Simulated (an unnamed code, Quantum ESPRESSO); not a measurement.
## BN (P6_3/mmc): modes at Γ and the response to a field

Which modes does BN (P6_3/mmc) have at the zone centre?

Program: Quantum ESPRESSO 7.5. Level of theory: DFT LDA, scalar-relativistic, plane waves, PseudoDojo stringent norm-conserving pseudopotentials. Results are calculated unless marked as measured.

Experimental background.

For BN, hexagonal layered, AA' stacking (commercial high-purity powder, 300 K), “Anisotropic thermo-mechanical response of layered hexagonal boron nitride and black phosphorus: application as a simultaneous pressure and temperature sensor” (2023, arxiv:2307.07533) gives, by synchrotron powder XRD, Le Bail: lattice constant a (a at 300 K) 2.5069 ± 0.0002 Å [300 K value from polynomial fit to temperature-dependent data]; lattice constant c (c at 300 K) 6.6706 ± 0.0007 Å [300 K value from linear fit to temperature-dependent data].

For BN, hexagonal (hBN) (HPHT-grown single crystal, 300 K), “Low frequency Raman spectroscopy of few-atomic-layer thick hBN crystals” (2017, arxiv:1705.01298) gives, by micro-Raman, 514.5 nm: Raman mode (E2g low-frequency interlayer shear mode) 52.5 cm⁻¹; Raman mode (E2g high-frequency in-plane mode) 1366 cm⁻¹.

The database entry behind the starting cell differs from later determinations by our own check (about 0.3 % short, minor phase), so it need not match the best structure at ambient conditions.

**1. The structure**

The structure is hexagonal, space group P6_3/mmc (No. 194). The conventional cell has a = 2.498 Å, b = 2.498 Å, c = 6.636 Å, α = 90.00°, β = 90.00°, γ = 120.00°. Nearest to B lie 3 N at 1.44 Å. Nearest to N lie 3 B at 1.44 Å. Farther neighbours and most contacts between anions are not listed.

Coordinates:

```
CELL_PARAMETERS angstrom
2.49824 0.00000 0.00000
-1.24912 2.16354 0.00000
0.00000 0.00000 6.63570
ATOMIC_POSITIONS crystal
B 0.33333 0.66667 0.25000
B 0.66667 0.33333 0.75000
N 0.33333 0.66667 0.75000
N 0.66667 0.33333 0.25000
```

**2. A first look**

Before anything dear is run, a loose run with smearing shows whether this is a metal and how far the cell is from rest.

File probe.in:

```
&CONTROL
  calculation = 'scf'
  prefix      = 'x'
  outdir      = './tmp'
  pseudo_dir  = './pseudo'
  tprnfor     = .true.
  tstress     = .true.
  verbosity   = 'high'
/
&SYSTEM
  ibrav       = 4
  celldm(1)   = 4.72098939
  celldm(3)   = 2.65614993
  nat         = 4
  ntyp        = 2
  ecutwfc     = 72.0
  occupations = 'smearing'
  smearing    = 'gaussian'
  degauss     = 0.01
/
&ELECTRONS
  conv_thr         = 1.0d-07
  mixing_beta      = 0.7
  electron_maxstep = 100
/
ATOMIC_SPECIES
 B      10.8100  B.upf
 N      14.0070  N.upf
ATOMIC_POSITIONS crystal
 B      0.333333330   0.666666670   0.250000000
 B      0.666666670   0.333333330   0.750000000
 N      0.333333330   0.666666670   0.750000000
 N      0.666666670   0.333333330   0.250000000
K_POINTS automatic
 9 9 4 0 0 0
```

Command:

```
OMP_NUM_THREADS=1 mpirun -n 2 pw.x -nk 2 -in probe.in > probe.out
```

Log:

```text
[banners, grids, parts of the stress and lines that vanish by symmetry left out]
Program PWSCF v.7.5
     bravais-lattice index     =            4
     lattice parameter (alat)  =       4.7210  a.u.
[...]
kinetic-energy cutoff     =      72.0000  Ry
     charge density cutoff     =     288.0000  Ry
     scf convergence threshold =      1.0E-07
[...]
Exchange-correlation= SLA  PW   NOGX NOGC
                           (   1   4   0   0   0   0   0)
[...]
24 Sym. Ops., with inversion, found (12 have fractional translation)
[...]
(     0          1          0      )
                  (     0          0          1      )
[...]
(  0.0000000  1.0000000  0.0000000 )
                  (  0.0000000  0.0000000  1.0000000 )
[...]
(     0         -1          0      )       ( -0.0000000 )
[...]
number of k points=    36  Gaussian smearing, width (Ry)=  0.0100
[...]
c_bands:  1 eigenvalues not converged
     c_bands:  2 eigenvalues not converged
     c_bands:  1 eigenvalues not converged
[...]
End of self-consistent calculation
[...]
the Fermi energy is     6.6051 ev
!    total energy              =     -53.68448827 Ry
[...]
convergence has been achieved in   9 iterations
[...]
atom    1 type  1   force =     0.00000000    0.00000000   -0.00000000
     atom    2 type  1   force =     0.00000000    0.00000000   -0.00000000
     atom    3 type  2   force =     0.00000000    0.00000000    0.00000000
     atom    4 type  2   force =    -0.00000000    0.00000000   -0.00000000
[...]
Total force =     0.000000     Total SCF correction =     0.000000
[...]
total   stress  (Ry/bohr**3)                   (kbar)     P=      -35.54
[...]
XML data file, charge density, pseudopotentials, collected wavefunctions

   JOB DONE.
```

It took 6.6 s on 2 MPI ranks of Arm Neoverse V2, shared host; 13 s of CPU time.

This step gave:

| Item | Value |
| --- | --- |
| volume per atom | 8.967 Å³ |
| pressure | -3.555 GPa |
| gap on the k-mesh | 4.258 eV |

A gap of 4.3 eV opens on this mesh, so the crystal is taken as an insulator; the start stands at -3.6 GPa.

**3. Relaxation**

The harmonic expansion starts where the forces on the atoms vanish, and stress shifts the frequencies, so cell and atoms are relaxed with tight thresholds.

File relax.in:

```
&CONTROL
  calculation   = 'vc-relax'
  prefix        = 'x'
  outdir        = './tmp'
  pseudo_dir    = './pseudo'
  tprnfor       = .true.
  tstress       = .true.
  forc_conv_thr = 2.0d-05
  etot_conv_thr = 1.0d-07
  nstep         = 40
/
&SYSTEM
  ibrav       = 4
  celldm(1)   = 4.72098939
  celldm(3)   = 2.65614993
  nat         = 4
  ntyp        = 2
  ecutwfc     = 72.0
  occupations = 'fixed'
  nbnd        = 10
/
&ELECTRONS
  conv_thr         = 1.0d-11
  mixing_beta      = 0.7
  electron_maxstep = 100
/
&IONS
/
&CELL
  press_conv_thr = 0.1
/
ATOMIC_SPECIES
 B      10.8100  B.upf
 N      14.0070  N.upf
ATOMIC_POSITIONS crystal
 B      0.333333330   0.666666670   0.250000000
 B      0.666666670   0.333333330   0.750000000
 N      0.333333330   0.666666670   0.750000000
 N      0.666666670   0.333333330   0.250000000
K_POINTS automatic
 9 9 4 0 0 0
```

Command:

```
OMP_NUM_THREADS=1 mpirun -n 2 pw.x -nk 2 -in relax.in > relax.out
```

Log:

```text
[banners, grids, parts of the stress and lines that vanish by symmetry left out]
[banner, memory and clock lines left out]
Program PWSCF v.7.5

[...]
kinetic-energy cutoff     =      72.0000  Ry
     charge density cutoff     =     288.0000  Ry
     scf convergence threshold =      1.0E-11
[...]
energy convergence thresh.=      1.0E-07
     force convergence thresh. =      2.0E-05
     press convergence thresh. =      1.0E-01
     Exchange-correlation= SLA  PW   NOGX NOGC
                           (   1   4   0   0   0   0   0)
[...]
24 Sym. Ops., with inversion, found (12 have fractional translation)
[...]
number of k points=    36
[...]
End of self-consistent calculation
[...]
highest occupied, lowest unoccupied level (ev):     4.4935    8.7507
!    total energy              =     -53.68448831 Ry
[...]
convergence has been achieved in  19 iterations
[...]
atom    1 type  1   force =     0.00000000    0.00000000    0.00000000
     atom    2 type  1   force =    -0.00000000   -0.00000000   -0.00000000
     atom    3 type  2   force =    -0.00000000    0.00000000    0.00000000
     atom    4 type  2   force =     0.00000000   -0.00000000   -0.00000000
     Total force =     0.000000     Total SCF correction =     0.000000
[...]
total   stress  (Ry/bohr**3)                   (kbar)     P=      -35.82
[...]
number of bfgs steps    =   0
[...]
CELL_PARAMETERS (alat=  4.72098939)
[...]
ATOMIC_POSITIONS (crystal)
B                0.3333333300        0.6666666700        0.2500000000
B                0.6666666700        0.3333333300        0.7500000000
N                0.3333333300        0.6666666700        0.7500000000
N                0.6666666700        0.3333333300        0.2500000000
[...]
New effective cutoffs (rho, wfc):  292.15   73.17
[...]
End of self-consistent calculation
[...]
highest occupied, lowest unoccupied level (ev):     4.6600    8.9571
!    total energy              =     -53.68459331 Ry
[...]
convergence has been achieved in  10 iterations
[...]
atom    1 type  1   force =    -0.00000000    0.00000000   -0.00000000
     atom    2 type  1   force =     0.00000000   -0.00000000    0.00000000
     atom    3 type  2   force =     0.00000000   -0.00000000   -0.00000000
     atom    4 type  2   force =     0.00000000    0.00000000    0.00000000
     Total force =     0.000000     Total SCF correction =     0.000000
[...]
total   stress  (Ry/bohr**3)                   (kbar)     P=       25.69
[...]
number of bfgs steps    =   1
[...]
CELL_PARAMETERS (alat=  4.72098939)
[...]
ATOMIC_POSITIONS (crystal)
[...]
New effective cutoffs (rho, wfc):  290.25   72.62
[...]
End of self-consistent calculation
[...]
highest occupied, lowest unoccupied level (ev):     4.6037    8.8800
!    total energy              =     -53.68488388 Ry
[...]
convergence has been achieved in  10 iterations
[...]
atom    1 type  1   force =    -0.00000000   -0.00000000   -0.00000000
     atom    2 type  1   force =     0.00000000   -0.00000000    0.00000000
     atom    3 type  2   force =    -0.00000000    0.00000000    0.00000000
     atom    4 type  2   force =    -0.00000000   -0.00000000   -0.00000000
     Total force =     0.000000     Total SCF correction =     0.000000
[...]
number of bfgs steps    =   6
[...]
highest occupied, lowest unoccupied level (ev):     4.8229    9.0757
!    total energy              =     -53.68513196 Ry
[...]
convergence has been achieved in   9 iterations
[...]
Total force =     0.000000     Total SCF correction =     0.000000
[...]
total   stress  (Ry/bohr**3)                   (kbar)     P=       -2.08
[...]
number of bfgs steps    =   7
[...]
highest occupied, lowest unoccupied level (ev):     4.9375    9.1811
!    total energy              =     -53.68516090 Ry
[...]
convergence has been achieved in   9 iterations
[...]
Total force =     0.000000     Total SCF correction =     0.000000
[...]
total   stress  (Ry/bohr**3)                   (kbar)     P=        0.03
[...]
number of bfgs steps    =   8
[...]
New effective cutoffs (rho, wfc):  306.01   76.89
[...]
highest occupied, lowest unoccupied level (ev):     4.9302    9.1743
!    total energy              =     -53.68516103 Ry
[...]
convergence has been achieved in   6 iterations
[...]
Total force =     0.000000     Total SCF correction =     0.000000
[...]
total   stress  (Ry/bohr**3)                   (kbar)     P=       -0.03
[...]
number of bfgs steps    =   9
[...]
small trust_radius: resetting bfgs history
[...]
CELL_PARAMETERS (alat=  4.72098939)
[...]
ATOMIC_POSITIONS (crystal)
[...]
New effective cutoffs (rho, wfc):  306.01   76.89
[...]
End of self-consistent calculation
[...]
highest occupied, lowest unoccupied level (ev):     4.9303    9.1745
!    total energy              =     -53.68516103 Ry
[...]
convergence has been achieved in   5 iterations
[...]
atom    1 type  1   force =    -0.00000000    0.00000000   -0.00000000
     atom    2 type  1   force =     0.00000000   -0.00000000    0.00000000
     atom    3 type  2   force =    -0.00000000   -0.00000000    0.00000000
     atom    4 type  2   force =     0.00000000    0.00000000   -0.00000000
     Total force =     0.000000     Total SCF correction =     0.000000
[...]
total   stress  (Ry/bohr**3)                   (kbar)     P=        0.02
[...]
bfgs converged in  11 scf cycles and  10 bfgs steps
[...]
End of BFGS Geometry Optimization
     Final enthalpy           =     -53.6851610323 Ry
     File ./tmp/x.bfgs deleted, as requested
[...]
CELL_PARAMETERS (alat=  4.72098939)
[...]
ATOMIC_POSITIONS (crystal)
[...]
N                0.3333333300        0.6666666700        0.7500000000
N                0.6666666700        0.3333333300        0.2500000000
[...]
Final scf calculation at the relaxed structure.
[...]
kinetic-energy cutoff     =      72.0000  Ry
     charge density cutoff     =     288.0000  Ry
     scf convergence threshold =      1.0E-13
[...]
press convergence thresh. =      1.0E-01
     Exchange-correlation= SLA  PW   NOGX NOGC
                           (   1   4   0   0   0   0   0)
[...]
24 Sym. Ops., with inversion, found (12 have fractional translation)
[...]
number of k points=    36
[...]
c_bands:  2 eigenvalues not converged
     c_bands:  1 eigenvalues not converged
[...]
End of self-consistent calculation
[...]
highest occupied, lowest unoccupied level (ev):     4.9304    9.1749
!    total energy              =     -53.68481363 Ry
[...]
convergence has been achieved in  14 iterations
[...]
atom    1 type  1   force =    -0.00000000   -0.00000000   -0.00000000
     atom    2 type  1   force =     0.00000000    0.00000000    0.00000000
     atom    3 type  2   force =    -0.00000000    0.00000000   -0.00000000
     atom    4 type  2   force =     0.00000000   -0.00000000    0.00000000
     Total force =     0.000000     Total SCF correction =     0.000000
[...]
total   stress  (Ry/bohr**3)                   (kbar)     P=       -2.36
[...]
XML data file, charge density, pseudopotentials, collected wavefunctions
```

Elapsed: 57 s, on 2 MPI ranks.

Relaxation path:

| step | energy less that of the first step (eV) | largest force (eV/Å) | pressure (GPa) | volume (Å³) |
| --- | --- | --- | --- | --- |
| 1 | 0.0000 | 0.0000 | -3.58 | 35.87 |
| 2 | -0.0014 | 0.0000 | 2.57 | 35.21 |
| 3 | -0.0054 | 0.0000 | -0.31 | 35.44 |
| 4 | -0.0059 | 0.0000 | -0.43 | 35.38 |
| 5 | -0.0064 | 0.0000 | -0.46 | 35.31 |
| 6 | -0.0070 | 0.0000 | -0.43 | 35.19 |
| 7 | -0.0079 | 0.0000 | -0.35 | 35.01 |
| 8 | -0.0088 | 0.0000 | -0.21 | 34.73 |
| 9 | -0.0092 | 0.0000 | 0.00 | 34.37 |
| 10 | -0.0092 | 0.0000 | 0.00 | 34.39 |
| 11 | -0.0092 | 0.0000 | 0.00 | 34.39 |
| 12 | -0.0044 | 0.0000 | -0.24 | 34.39 |

| conventional cell, symmetrised | before | after | change |
| --- | --- | --- | --- |
| a (Å) | 2.498 | 2.488 | -0.4 % |
| b (Å) | 2.498 | 2.488 | -0.4 % |
| c (Å) | 6.636 | 6.415 | -3.3 % |
| volume (Å³/atom) | 8.97 | 8.60 | -4.1 % |

Final coordinates:

```
CELL_PARAMETERS angstrom
2.48792 0.00000 0.00000
-1.24396 2.15460 0.00000
0.00000 0.00000 6.41536
ATOMIC_POSITIONS crystal
B 0.33333 0.66667 0.25000
B 0.66667 0.33333 0.75000
N 0.33333 0.66667 0.75000
N 0.66667 0.33333 0.25000
```

The last row of the table of steps is pw.x's closing run on a basis chosen anew for the final cell, so its energy can jump.

Read from the output:

| Quantity | Value |
| --- | --- |
| volume per atom | 8.597 Å³ |
| pressure | -0.236 GPa |
| gap on the k-mesh | 4.244 eV |

The volume changes by -4.1 % from the cell with which this run began.

**4. Ground state**

The response is built on this ground state, so it is converged far tighter than an energy would need. With a gap, occupations are fixed, which also allows the response to an electric field.

File scf.in:

```
&CONTROL
  calculation = 'scf'
  prefix      = 'x'
  outdir      = './tmp'
  pseudo_dir  = './pseudo'
  tprnfor     = .true.
  tstress     = .true.
/
&SYSTEM
  ibrav       = 4
  celldm(1)   = 4.70148654
  celldm(3)   = 2.57860262
  nat         = 4
  ntyp        = 2
  ecutwfc     = 72.0
  occupations = 'fixed'
  nbnd        = 10
/
&ELECTRONS
  conv_thr         = 1.0d-12
  mixing_beta      = 0.7
  electron_maxstep = 100
/
ATOMIC_SPECIES
 B      10.8100  B.upf
 N      14.0070  N.upf
ATOMIC_POSITIONS crystal
 B      0.333333333   0.666666667   0.250000000
 B      0.666666667   0.333333333   0.750000000
 N      0.333333333   0.666666667   0.750000000
 N      0.666666667   0.333333333   0.250000000
K_POINTS automatic
 9 9 4 0 0 0
```

Command:

```
OMP_NUM_THREADS=1 mpirun -n 2 pw.x -nk 2 -in scf.in > scf.out
```

Log:

```text
[banners, grids, parts of the stress and lines that vanish by symmetry left out]
[banner, memory and clock lines left out]
Program PWSCF v.7.5

[...]
kinetic-energy cutoff     =      72.0000  Ry
     charge density cutoff     =     288.0000  Ry
     scf convergence threshold =      1.0E-12
[...]
Exchange-correlation= SLA  PW   NOGX NOGC
                           (   1   4   0   0   0   0   0)
[...]
24 Sym. Ops., with inversion, found (12 have fractional translation)
[...]
number of k points=    36
[...]
End of self-consistent calculation
[...]
highest occupied, lowest unoccupied level (ev):     4.9304    9.1749
!    total energy              =     -53.68481365 Ry
[...]
convergence has been achieved in  19 iterations
[...]
atom    1 type  1   force =     0.00000000    0.00000000   -0.00000000
     atom    2 type  1   force =    -0.00000000   -0.00000000    0.00000000
     atom    3 type  2   force =     0.00000000    0.00000000    0.00000000
     atom    4 type  2   force =    -0.00000000   -0.00000000   -0.00000000
     Total force =     0.000000     Total SCF correction =     0.000000
[...]
total   stress  (Ry/bohr**3)                   (kbar)     P=       -2.36
[...]
XML data file, charge density, pseudopotentials, collected wavefunctions
```

Elapsed: 9.5 s, on 2 MPI ranks; 19 s of CPU time.

The cell stands at -0.24 GPa, close enough for stiff modes, while soft ones can move.

(Continued in part 2 of 3.)

[Host names and launcher messages were left out of these logs when they were recorded.]

[Logs are printed without paths, hosts, clocks, repeated set-up lines and the standing remarks that a program may print on its own settings, such as how far it seeks lower states.]

[Hosts, paths, dates, database ids (printed as entryN), source tags and the programs' standing remarks are cut or masked in the printed files.]
